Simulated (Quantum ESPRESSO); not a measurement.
## Monolayer ZrS3: surface electronic structure

How far below the vacuum do the levels of monolayer ZrS3 lie, and where along the normal do they sit?

Calculated with Quantum ESPRESSO 7.5; DFT, PBEsol, plane waves, ultrasoft GBRV pseudopotentials, scalar-relativistic.

Report form: the programs' logs are mostly left out.

## (1) Set-up

Symmetry: P2_1/m, No. 11, monoclinic system. Conventional cell: a = 5.178 Å, b = 3.652 Å, c = 9.198 Å, α = 90.00°, β = 97.42°, γ = 90.00°. Nearest to Zr lie 8 S at 2.61 to 2.74 Å. S has 1 S at 2.06 Å and 2 Zr at 2.62 Å nearest. Nearest to S lie 4 Zr at 2.61 to 2.74 Å. Nearest to S lie 1 S at 2.06 Å and 2 Zr at 2.62 Å. Farther neighbours and most contacts between anions are not listed.

As a file:

```cif
data_structure
_symmetry_space_group_name_H-M 'P2_1/m'
_symmetry_Int_Tables_number 11
_cell_length_a 5.1785
_cell_length_b 3.6516
_cell_length_c 9.1979
_cell_angle_alpha 90.000
_cell_angle_beta 97.422
_cell_angle_gamma 90.000
_cell_volume 172.47
loop_
_atom_site_label
_atom_site_type_symbol
_atom_site_symmetry_multiplicity
_atom_site_Wyckoff_symbol
_atom_site_fract_x
_atom_site_fract_y
_atom_site_fract_z
_atom_site_occupancy
Zr1 Zr 2 e 0.71524 0.25000 0.34821 1
S1 S 2 e 0.47662 0.75000 0.17619 1
S2 S 2 e 0.76214 0.75000 0.55279 1
S3 S 2 e 0.12574 0.25000 0.82409 1
```

## (2) The crystal that the slab is cut from

The crystal itself, as given and without relaxation, is the reference for what the surface changes.

Contents of scf.in:

```
&control
  calculation = 'scf'
  prefix = 'pes'
  outdir = './tmp'
  pseudo_dir = './pp'
  tprnfor = .true.
  tstress = .true.
/
&system
  ibrav = 0
  nat = 8
  ntyp = 2
  ecutwfc = 40.0
  ecutrho = 200.0
  occupations = 'smearing'
  nbnd = 34
  smearing = 'fd'
  degauss = 0.00147
/
&electrons
  conv_thr = 8e-09
  mixing_beta = 0.5
  electron_maxstep = 120
/
ATOMIC_SPECIES
Zr 91.2240 zr_pbesol_v1.uspp.F.UPF
S 32.0600 s_pbesol_v1.4.uspp.F.UPF
CELL_PARAMETERS angstrom
 5.178484273 0.000000000 0.000000000
 0.000000000 3.651624660 0.000000000
 -1.188217659 0.000000000 9.120816197
ATOMIC_POSITIONS crystal
Zr 0.715241550 0.250000000 0.348213270
Zr 0.284758450 0.750000000 0.651786730
S 0.476615660 0.750000000 0.176187380
S 0.523384340 0.250000000 0.823812620
S 0.762136420 0.750000000 0.552793750
S 0.237863580 0.250000000 0.447206250
S 0.125735620 0.250000000 0.824094410
S 0.874264380 0.750000000 0.175905590
K_POINTS automatic
6 6 4 0 0 0
```

Command:

```
> OMP_NUM_THREADS=1 mpirun -n 8 pw.x -nk 8 -in scf.in > scf.out
```

It took 37 s on 8 MPI ranks of Arm Neoverse V2, shared host.

A gap read on the k-mesh alone can miss the band edges.

Numbers from this step:

- free energy: -4667.8712 eV
- Fermi energy: 7.577 eV
- pressure: -2.446 GPa
- gap on the k-mesh: 1.055 eV

At this level the gap is 1.05 eV on the k-mesh of the self-consistent run, which can miss the band edges.

## (3) Relaxation

System of this step: ZrS3. The cell holds 8 atoms: 6 S and 2 Zr. Its edges and angles: a = 5.178 Å, b = 3.652 Å, c = 20.912 Å, α = 90.0°, β = 90.0°, γ = 90.0°. It derives from ZrS3. How the cell was made: sheets cut from a layered crystal; 1 sheet. Regions: L1, 2 atoms (2 S); L2, 1 atom (1 Zr); L3, 1 atom (1 S); in, 2 atoms (1 S and 1 Zr); rest, 2 atoms (2 S). Vacuum lies along c.

The cut or typed positions aren't at rest, and spectra shift with geometry, so the relaxation comes first. A dispersion term is on.

Contents of relax.in:

```
&control
  calculation = 'vc-relax'
  prefix = 'pes'
  outdir = './tmp'
  pseudo_dir = './pp'
  tprnfor = .true.
  nstep = 45
  forc_conv_thr = 0.00117
/
&system
  ibrav = 0
  nat = 8
  ntyp = 2
  ecutwfc = 40.0
  ecutrho = 200.0
  occupations = 'smearing'
  nbnd = 38
  smearing = 'fd'
  degauss = 0.00147
  vdw_corr = 'dft-d3'
  dftd3_version = 4
/
&electrons
  conv_thr = 8e-09
  mixing_beta = 0.3
  electron_maxstep = 120
  mixing_mode = 'local-TF'
/
&ions
/
&cell
  cell_dofree = '2Dxy'
/
ATOMIC_SPECIES
S 32.0600 s_pbesol_v1.4.uspp.F.UPF
Zr 91.2240 zr_pbesol_v1.uspp.F.UPF
CELL_PARAMETERS angstrom
 5.178484273 0.000000000 0.000000000
 0.000000000 3.651624660 0.000000000
 0.000000000 0.000000000 20.912011088
ATOMIC_POSITIONS crystal
S 0.936644859 0.250000000 0.641354437
S 0.334358237 0.250000000 0.641231533
Zr 0.135204167 0.750000000 0.566202091
S 0.635296352 0.750000000 0.523026102
S 0.135250859 0.250000000 0.476973898
Zr 0.635343044 0.250000000 0.433797909
S 0.436188974 0.750000000 0.358768467
S 0.833902352 0.750000000 0.358645563
K_POINTS automatic
4 6 1 0 0 0
```

Command:

```
> OMP_NUM_THREADS=1 mpirun -n 8 pw.x -nk 2 -in relax.in > relax.out
```

Run time: 5.2 min. Hardware: 8 MPI ranks; 42 min of CPU time.

The steps of the relaxation:

| step | energy less that of the first step (eV) | largest force (eV/Å) | volume (Å³) |
| --- | --- | --- | --- |
| 1 | 0.0000 | 0.3653 | 395.44 |
| 2 | -0.0373 | 0.2927 | 393.00 |
| 3 | -0.0728 | 0.2336 | 390.18 |
| 4 | -0.1149 | 0.1546 | 385.78 |
| 5 | -0.1495 | 0.1215 | 378.90 |
| 6 | -0.1534 | 0.0960 | 376.38 |
| 7 | -0.1545 | 0.0580 | 375.97 |
| 8 | -0.1558 | 0.0205 | 375.85 |
| 9 | -0.1562 | 0.0415 | 375.95 |
| 10 | -0.1564 | 0.0459 | 376.01 |
| 11 | -0.1566 | 0.0409 | 376.02 |
| 12 | -0.1569 | 0.0194 | 375.90 |
| 13 | -0.1570 | 0.0074 | 375.77 |
| 14 | -0.1564 | 0.0075 | 375.77 |

| cell as run | before | after | change |
| --- | --- | --- | --- |
| a (Å) | 5.178 | 5.028 | -2.9 % |
| b (Å) | 3.652 | 3.574 | -2.1 % |

The atoms that moved most (Å, along periodic axes as changes of fractional coordinates times the final cell, across vacuum about the mean position):

| atom | dx | dy | dz | length |
| --- | --- | --- | --- | --- |
| S1 | -0.040 | 0.000 | -0.034 | 0.053 |
| S8 | 0.040 | 0.000 | 0.034 | 0.053 |
| S2 | 0.040 | 0.000 | -0.033 | 0.052 |
| S7 | -0.040 | 0.000 | 0.033 | 0.052 |
| Zr6 | -0.001 | 0.000 | 0.014 | 0.014 |
| Zr3 | 0.001 | 0.000 | -0.014 | 0.014 |
| S5 | 0.000 | 0.000 | -0.012 | 0.012 |
| S4 | 0.000 | 0.000 | 0.012 | 0.012 |

This step gave:

```yaml
free_energy: -4669.8307 eV
fermi_energy: 0.4757 eV
pressure: -0.01 GPa
gap_on_the_k_mesh: 0.9347 eV
```

The relaxation ends with a largest force of 0.0075 eV/Å.

## (4) Self-consistent run

The self-consistent run comes first.

Contents of scf.in:

```
&control
  calculation = 'scf'
  prefix = 'pes'
  outdir = './tmp'
  pseudo_dir = './pp'
  tprnfor = .true.
/
&system
  ibrav = 0
  nat = 8
  ntyp = 2
  ecutwfc = 40.0
  ecutrho = 200.0
  occupations = 'smearing'
  nbnd = 38
  smearing = 'fd'
  degauss = 0.00147
/
&electrons
  conv_thr = 8e-09
  mixing_beta = 0.3
  electron_maxstep = 120
  mixing_mode = 'local-TF'
/
ATOMIC_SPECIES
S 32.0600 s_pbesol_v1.4.uspp.F.UPF
Zr 91.2240 zr_pbesol_v1.uspp.F.UPF
CELL_PARAMETERS angstrom
 5.028247790 0.000000000 0.000000000
 0.000000000 3.573602670 0.000000000
 0.000000000 0.000000000 20.912011090
ATOMIC_POSITIONS crystal
S 0.928633100 0.250000000 0.639720190
S 0.342306940 0.250000000 0.639639850
Zr 0.135306310 0.750000000 0.565525210
S 0.635285890 0.750000000 0.523601050
S 0.135259400 0.250000000 0.476398720
Zr 0.635238980 0.250000000 0.434475060
S 0.428248470 0.750000000 0.360359250
S 0.841909760 0.750000000 0.360280670
K_POINTS automatic
6 8 1 0 0 0
```

Command:

```
> OMP_NUM_THREADS=1 mpirun -n 8 pw.x -nk 4 -in scf.in > scf.out
```

Elapsed: 46 s, on 8 MPI ranks; 6.2 min of CPU time.

Numbers from this step:

```
free energy       : -4667.8654 eV
Fermi energy      : 0.4751 eV
gap on the k-mesh : 0.9180 eV
```

## (5) Planar potential and vacuum level

pp.x writes the bare plus Hartree potential and average.x takes its planar mean, whose flat part in the vacuum is the vacuum level.

Contents of pp.in:

```
&inputpp
  prefix = 'pes'
  outdir = './tmp'
  filplot = 'v.dat'
  plot_num = 11
/
```

Contents of average.in:

```
1
v.dat
1.0
400
3
3.779
```

Command:

```
> OMP_NUM_THREADS=1 pp.x -in pp.in > pp.out
> OMP_NUM_THREADS=1 average.x < average.in > average.out
```

The job ended after 2.3 s (1 MPI rank).

Numbers from this step:

```
ionisation potential, upper face                                    : 5.877 eV
upper vacuum level less the lowest empty level (Kohn–Sham affinity) : 4.959 eV
ionisation potential, lower face                                    : 5.877 eV
```

The planar mean, electrostatic potential oscillates, so the rows of the table below give means over windows of 1 Å about each position, cut where the curve ends. Its maxima inside the range that stand out by 2 % of the span (Å: eV): 8.3: -3.02, 10.5: -5.50, 12.6: -3.02. Its minima: 7.6: -13.0, 9.1: -12.1, 11.8: -12.1, 13.3: -13.0.

From the valence-band maximum. Table of planar mean, electrostatic potential by z; means over each step:

| z (Å) | planar mean, electrostatic potential (eV) |
| --- | --- |
| 0 | 5.88 |
| 1 | 5.88 |
| 2 | 5.88 |
| 3 | 5.88 |
| 4 | 5.88 |
| 5 | 5.86 |
| 6 | 5.33 |
| 7 | -3.76 |
| 8 | -7.49 |
| 9 | -9.75 |
| 10 | -7.60 |
| 11 | -8.06 |
| 12 | -9.13 |
| 13 | -8.27 |
| 14 | -2.28 |
| 15 | 5.46 |
| 16 | 5.86 |
| 17 | 5.88 |
| 18 | 5.88 |
| 19 | 5.88 |
| 20 | 5.88 |

## (6) Projected DOS and spectra

projwfc.x splits the states by atom and shell, which the spectra need, since each shell has its own cross section.

Contents of projwfc.in:

```
&projwfc
  prefix = 'pes'
  outdir = './tmp'
  filpdos = 'pes'
  ngauss = 0
  degauss = 0.00882
  DeltaE = 0.05
  Emin = -29.52
  Emax = 12.48
/
```

Command:

```
> OMP_NUM_THREADS=1 mpirun -n 8 projwfc.x -in projwfc.in > projwfc.out
```

The job ended after 1.4 s (8 MPI ranks).

Numbers from this step:

```yaml
zero_of_energy: valence-band maximum
gap_from_the_dos_mesh: 0.918 eV
share_of_occupied_states_in_no_projected_shell: 0.0051 of the occupied states in the window
```

The DOS has structure finer than the step of the table below, so its rows give means over 2 eV, whole bins alone (the curve runs from -28.6 to 3.31 eV). Peaks (eV: height): total -26.6: 28.9, -14.6: 8.81, -4.1: 10.8, -1.0: 10.8; S 3p -4.1: 8.03, -3.7: 6.21, -1.6: 5.35, -1.0: 8.32; S 3s -14.6: 5.86, -11.6: 3.93, -10.7: 3.96, -10.2: 3.74; Zr 4d -0.9: 1.98, 1.5: 1.73, 1.9: 1.84, 2.6: 2.31; Zr 5p -14.6: 1.16, -11.7: 0.855, -4.1: 0.699, -1.0: 0.243.

DOS against E, zero at the valence-band maximum; means over each step; values in states/eV/cell:

| E (eV) | total | S 3p | S 3s | Zr 4d | Zr 5p | Zr 5s | Zr 4p |
| --- | --- | --- | --- | --- | --- | --- | --- |
| -26 | 6.00 | 0.102 | 0.0324 | 0.00496 | 0.0336 | 0.00600 | 5.82 |
| -24 | 0 | 0 | 0 | 0 | 0 | 0 | 0 |
| -22 | 0 | 0 | 0 | 0 | 0 | 0 | 0 |
| -20 | 0 | 0 | 0 | 0 | 0 | 0 | 0 |
| -18 | 0 | 0 | 0 | 0 | 0 | 0 | 0 |
| -16 | 0.0453 | 0.00343 | 0.0298 | 5.7e-4 | 0.00374 | 0.00745 | 0 |
| -14 | 1.95 | 0.209 | 1.29 | 0.0902 | 0.248 | 0.105 | 0 |
| -12 | 2.06 | 0.0307 | 1.39 | 0.168 | 0.388 | 0.0793 | 0 |
| -10 | 1.94 | 0.171 | 1.57 | 0.135 | 0.0629 | 0.00238 | 0 |
| -8 | 0 | 0 | 0 | 0 | 0 | 0 | 0 |
| -6 | 1.22 | 0.948 | 0.0647 | 0.0992 | 0.0377 | 0.0593 | 0 |
| -4 | 6.43 | 4.72 | 0.263 | 0.967 | 0.260 | 0.153 | 0 |
| -2 | 5.57 | 4.31 | 0.0861 | 0.925 | 0.166 | 0.0445 | 0 |
| 0 | 2.80 | 2.18 | 0.0327 | 0.505 | 0.0478 | 0.0178 | 0 |
| 2 | 2.62 | 1.05 | 0.105 | 1.28 | 0.0163 | 0.0229 | 0 |

Simulated valence spectra by photon energy, shown to 13 eV, since a deeper line would dwarf them at some energies; the 100 % can be that line's tail at the edge; this run's widths, added to any smearing of the DOS itself: Gaussian 0.35 eV, Lorentzian 0.2 eV plus 0.03 an eV of depth. The intensity by binding energy, zero at the valence-band maximum; values in % of the maximum within 13 eV:

| binding energy (eV) | 21.2 eV | 100 eV | 1486.7 eV | 9251.7 eV |
| --- | --- | --- | --- | --- |
| -1 | 2.13 | 2.28 | 2.50 | 0.952 |
| 0 | 17.3 | 18.2 | 16.6 | 3.87 |
| 1 | 97.6 | 97.3 | 91.2 | 20.9 |
| 2 | 66.2 | 62.9 | 63.0 | 15.0 |
| 3 | 70.8 | 69.9 | 70.8 | 20.5 |
| 4 | 85.1 | 95.3 | 91.7 | 31.7 |
| 5 | 42.4 | 55.6 | 51.6 | 23.8 |
| 6 | 9.14 | 13.4 | 12.4 | 5.85 |
| 7 | 1.79 | 2.92 | 4.31 | 3.06 |
| 8 | 0.910 | 2.41 | 4.93 | 4.30 |
| 9 | 0.574 | 4.58 | 11.0 | 10.6 |
| 10 | - | 34.1 | 81.9 | 82.4 |
| 11 | - | 32.0 | 84.6 | 84.9 |
| 12 | - | 21.6 | 78.2 | 81.8 |

Maxima picked by a test of local sharpness, so broad peaks and shoulders can be missing; peaks within 0.45 eV of a curve's cut are left out. Valence peaks, by row:

| photon energy (eV) | binding energy (eV) | height (% of the maximum within 13 eV) | main shell | its share (%) |
| --- | --- | --- | --- | --- |
| 21.2 | 3.961 | 85.58 | S 3p | 57.8 |
| 21.2 | 0.9106 | 100 | S 3p | 54.39 |
| 100 | 26.56 | 33.13 | Zr 4p | 92.59 |
| 100 | 14.61 | 44.31 | S 3s | 84.6 |
| 100 | 11.56 | 26.97 | S 3s | 92.11 |
| 100 | 10.61 | 41.26 | S 3s | 87.58 |
| 100 | 3.961 | 95.89 | S 3p | 92.19 |
| 100 | 0.9106 | 100 | S 3p | 95.71 |
| 1487 | 26.56 | 649.7 | Zr 4p | 99.5 |
| 1487 | 14.61 | 102.4 | S 3s | 89.39 |
| 1487 | 11.61 | 96.08 | S 3s | 90.11 |
| 1487 | 10.66 | 100 | S 3s | 91.72 |
| 1487 | 3.961 | 92.23 | S 3p | 56.98 |
| 1487 | 0.9106 | 93.02 | S 3p | 62.46 |
| 9252 | 26.56 | 596.6 | Zr 4p | 99.59 |
| 9252 | 14.61 | 104.7 | S 3s | 92.51 |
| 9252 | 11.61 | 98.73 | S 3s | 95.28 |
| 9252 | 10.61 | 100 | S 3s | 97.52 |
| 9252 | 4.911 | 24.37 | S 3s | 40.63 |
| 9252 | 3.911 | 31.88 | S 3s | 46.82 |
| 9252 | 0.9106 | 21.25 | S 3p | 47.33 |

The intensity has structure finer than the step of the table below, so its rows give means over 2 eV, whole bins alone (the curve runs from -28.6 to 1.41 eV). Peaks (eV: height): S K-beta -3.9: 95.3, -1.0: 100.0; S K-beta, E along x -14.6: 14.6, -3.9: 83.9; S K-beta, E along y -3.7: 106, -1.7: 117; S K-beta, E along z -3.1: 102, -0.9: 153; S L2,3 -14.6: 99.3, -11.6: 90.8, -10.7: 92.0, -3.7: 14.4.

Shapes are the site's partial DOS without matrix elements, which overweights lines from ligand s bands. The intensity by emission energy less the core level's binding energy, zero at the valence-band maximum; means over each step; values in % of the unpolarised maximum:

| emission energy less the core level's binding energy (eV) | S K-beta | S K-beta, E along x | S K-beta, E along y | S K-beta, E along z | S L2,3 | Zr L-beta2 |
| --- | --- | --- | --- | --- | --- | --- |
| -26 | 1.24 | 1.14 | 1.42 | 1.17 | 0.993 | 0.710 |
| -24 | 0.299 | 0.311 | 0.310 | 0.275 | 0.256 | 0.648 |
| -22 | 0.231 | 0.274 | 0.213 | 0.205 | 0.312 | 0.791 |
| -20 | 0.273 | 0.370 | 0.226 | 0.224 | 0.519 | 1.11 |
| -18 | 0.412 | 0.684 | 0.275 | 0.276 | 1.19 | 1.83 |
| -16 | 1.43 | 3.52 | 0.374 | 0.394 | 11.2 | 4.80 |
| -14 | 3.19 | 8.42 | 0.557 | 0.588 | 42.9 | 9.67 |
| -12 | 2.10 | 4.34 | 0.989 | 0.974 | 57.5 | 17.0 |
| -10 | 3.64 | 7.97 | 1.42 | 1.52 | 57.5 | 15.9 |
| -8 | 3.25 | 4.17 | 2.83 | 2.74 | 2.64 | 10.2 |
| -6 | 24.0 | 36.3 | 18.9 | 16.6 | 3.54 | 28.1 |
| -4 | 82.3 | 74.3 | 87.8 | 84.9 | 10.7 | 85.1 |
| -2 | 84.1 | 53.1 | 99.0 | 100 | 4.01 | 98.2 |
| 0 | 43.1 | 16.8 | 50.5 | 62.1 | 1.51 | 54.3 |

Recipe: projected DOS times atomic cross section and asymmetry factor (unpolarised light, 90° from the beam), occupied states only, a Lorentzian width of 0.2 eV growing by 0.03 eV per eV of binding energy, and a resolution of 0.35 eV. Each atom is damped by exp[−depth/(λ cos θ)], θ = 60° from the normal, λ from the universal curve. Curves are cut 10 eV under the photon energy, above any shell that the free atom's threshold puts out of reach, or at the lower edge of the window: 9.6 eV at 21.2 eV, 28.6 eV at 100 eV, 28.6 eV at 1486.7 eV and 28.6 eV at 9251.7 eV. Matrix elements of the solid and inelastic losses aren't modelled, nor non-dipole terms, which matter above 3 keV.

How the area divides among the shells (%):

| shell | 21.2 eV | 100 eV | 1486.7 eV | 9251.7 eV |
| --- | --- | --- | --- | --- |
| S 3s | 0.0 | 24.7 | 22.1 | 29.0 |
| S 3p | 56.8 | 64.9 | 13.0 | 2.8 |
| Zr 5s | 0.0 | 0.3 | 0.5 | 1.6 |
| Zr 4p | 0.0 | 8.3 | 57.4 | 64.9 |
| Zr 4d | 42.9 | 1.7 | 6.5 | 1.1 |

Cross sections used, in Mb an electron:

| shell | 21.2 eV | 100 eV | 1486.7 eV | 9251.7 eV |
| --- | --- | --- | --- | --- |
| S 3s | - | 0.12 | 9.8e-4 | 1.0e-5 |
| S 3p | 1.1 | 0.13 | 2.5e-4 | 5.0e-7 |
| Zr 5s | 0.033 | 0.016 | 2.2e-4 | 5.6e-6 |
| Zr 4p | - | 0.067 | 0.0024 | 2.3e-5 |
| Zr 4d | 5.5 | 0.029 | 5.6e-4 | 8.7e-7 |

[end of part 1 of 2]

[Logs are printed without paths, hosts, clocks, repeated set-up lines and the standing remarks that a program may print on its own settings, such as how far it seeks lower states.]

[Hosts, paths, dates, database ids (printed as entryN), source tags and the programs' standing remarks are cut or masked in the printed files.]

[Maps of the electrostatic potential energy from the unnamed code leave out the sawtooth potential of an applied field or a dipole correction, so their vacuum need not be flat; work functions include it.]
